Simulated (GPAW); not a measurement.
# O K edge and coordination

What changes at the O K edge between sites of different coordination?

Each spectrum comes from a core-hole supercell calculation (GPAW, LDA, excited-electron core hole (neutral cell), supercells with 5.5 to 6.6 Å between holes, Gaussian full width 0.9 eV up to 4 eV, rising linearly to 3.5 eV at 25 eV, without spin-orbit coupling). Logs are left out.

## 1. The absorbers

| crystal | absorber's surroundings | own zero (eV) | rising edge (eV) | first and strongest maxima up to 24 eV above its own zero, eV (height) |
| --- | --- | --- | --- | --- |
| IrO3 (Pm-3m) | 2 Ir at 1.90 Å (linear, site symmetry 4/mmm) | 524.2 | 524.0 | 0.3 eV (1.05), 5.6 eV (1.08), 13.1 eV (2.16) and 23.9 eV (1.03) |
| IrO2 (P4_2/mnm) | 1 Ir at 1.96 Å and 2 Ir at 2.00 Å (distorted trigonal planar, site symmetry m2m) | 525.8 | 526.6 | 2.7 eV (2.84) and 8.6 eV (1.84) |

The rising edge is the photon energy at which the scaled intensity first reaches 0.6 (total-energy differences, less 8.8 eV, the free-atom term for the hole's spin); it carries a common error. In the free atom LDA prices this hole about 4 eV below PBE, which is itself good to a few eV.

## 2. The spectra

Energy from 524.2 eV, the lowest zero; each curve has a mean of 1 over its first 20 eV:

| E (eV) | IrO3 | IrO2 |
| --- | --- | --- |
| -2.00 | 0.00 | 0.00 |
| -1.25 | 0.00 | 0.00 |
| -0.50 | 0.23 | 0.00 |
| 0.25 | 1.04 | 0.00 |
| 1.00 | 0.87 | 0.04 |
| 1.75 | 0.88 | 0.29 |
| 2.50 | 0.96 | 0.89 |
| 3.25 | 0.78 | 1.85 |
| 4.00 | 0.75 | 2.70 |
| 4.75 | 0.95 | 2.21 |
| 5.50 | 1.08 | 0.83 |
| 6.25 | 0.96 | 0.30 |
| 7.00 | 0.57 | 0.22 |
| 7.75 | 0.63 | 0.37 |
| 8.50 | 0.75 | 0.73 |
| 9.25 | 0.59 | 1.35 |
| 10.00 | 0.87 | 1.81 |
| 10.75 | 1.31 | 1.72 |
| 11.50 | 1.53 | 1.49 |
| 12.25 | 1.86 | 1.29 |
| 13.00 | 2.16 | 1.17 |
| 13.75 | 1.96 | 1.19 |
| 14.50 | 1.50 | 1.16 |
| 15.25 | 1.20 | 0.99 |
| 16.00 | 0.97 | 0.77 |
| 16.75 | 0.71 | 0.60 |
| 17.50 | 0.50 | 0.50 |
| 18.25 | 0.44 | 0.45 |
| 19.00 | 0.49 | 0.42 |
| 19.75 | 0.60 | 0.41 |
| 20.50 | 0.70 | 0.44 |
| 21.25 | 0.79 | 0.51 |
| 22.00 | 0.86 | 0.60 |
| 22.75 | 0.95 | 0.66 |
| 23.50 | 1.02 | 0.68 |
| 24.25 | 1.02 | 0.66 |
| 25.00 | 0.92 | 0.65 |
| 25.75 | 0.74 | 0.65 |
| 26.50 | 0.55 | 0.68 |
| 27.25 | 0.41 | 0.71 |
| 28.00 | 0.32 | 0.72 |
| 28.75 | 0.28 | 0.71 |
| 29.50 | 0.29 | 0.70 |
| 30.25 | 0.34 | 0.71 |
| 31.00 | 0.42 | 0.75 |
| 31.75 | 0.54 | 0.80 |

## 3. Reading

After the best relative shift (up to 4 eV allowed) the shapes differ by 55 % r.m.s. (of the curve's own r.m.s. level). Between 0 and 20 eV on the axis shown, they part most near 4.2 eV, where IrO2 (P4_2/mnm) is higher by 2.1. The rising edges span 2.6 eV, lowest for IrO3 (Pm-3m). The higher edge belongs to the site with more neighbours (3 against 2). A K edge sees empty p states; the first features are O p mixed into the empty d states of the Ir neighbours, and the broad ones above probably into the cations' higher empty bands.

 Lifetime broadening is put in by hand, and intensities beyond about 20 eV depend on it. Meshes are coarse enough for small ripples in IrO3 (Pm-3m) and IrO2 (P4_2/mnm). An odd electron count makes a spin-paired run metallic (right for a metal, not for a magnetic or distorted insulator) in IrO3 (Pm-3m). No gap over 0.35 eV is found on the unit cell's mesh (right for a metal, a fault of the functional for a small-gap or correlated insulator) in IrO3 (Pm-3m) and IrO2 (P4_2/mnm). Some cells keep the holes under 6.5 Å apart, so shapes are probably not fully converged. The structures are entries of the Crystallography Open Database and the Materials Project (computed), used as given.

Wall times in the study that this comes from, which may hold more runs than are used here (GPAW, LDA, cutoff 500 eV), on shared hosts:

| run | formula | atoms | k-mesh | spectrum's k-mesh | empty bands | core hole | hardware | wall time |
| --- | --- | --- | --- | --- | --- | --- | --- | --- |
| SCF | IrO2 | 6 | 6×6×8 | – | – | – | 4 MPI ranks of Intel Xeon 6975P-C (Granite Rapids) | 12 s |
| SCF | IrO2 | 12 | 5×5×5 | – | – | – | 4 MPI ranks of Intel Xeon 6975P-C (Granite Rapids) | 37 s |
| core-level spectrum | IrO2 | 12 | 5×5×5 | 6×6×6 | 99 | XCH | 4 MPI ranks of Intel Xeon 6975P-C (Granite Rapids) | 2.2 min |
| SCF | IrO3 | 4 | 7×7×7 | – | – | – | 4 MPI ranks of Intel Xeon Platinum 8559C (Emerald Rapids) | 7.8 s |
| SCF | IrO3 | 16 | 4×4×4 | – | – | – | 4 MPI ranks of Intel Xeon Platinum 8559C (Emerald Rapids) | 58 s |
| core-level spectrum | IrO3 | 16 | 4×4×4 | 5×5×5 | 152 | XCH | 4 MPI ranks of Intel Xeon Platinum 8559C (Emerald Rapids) | 5.8 min |

[Hosts, paths, dates, database ids (printed as entryN), source tags and the programs' standing remarks are cut or masked in the printed files.]
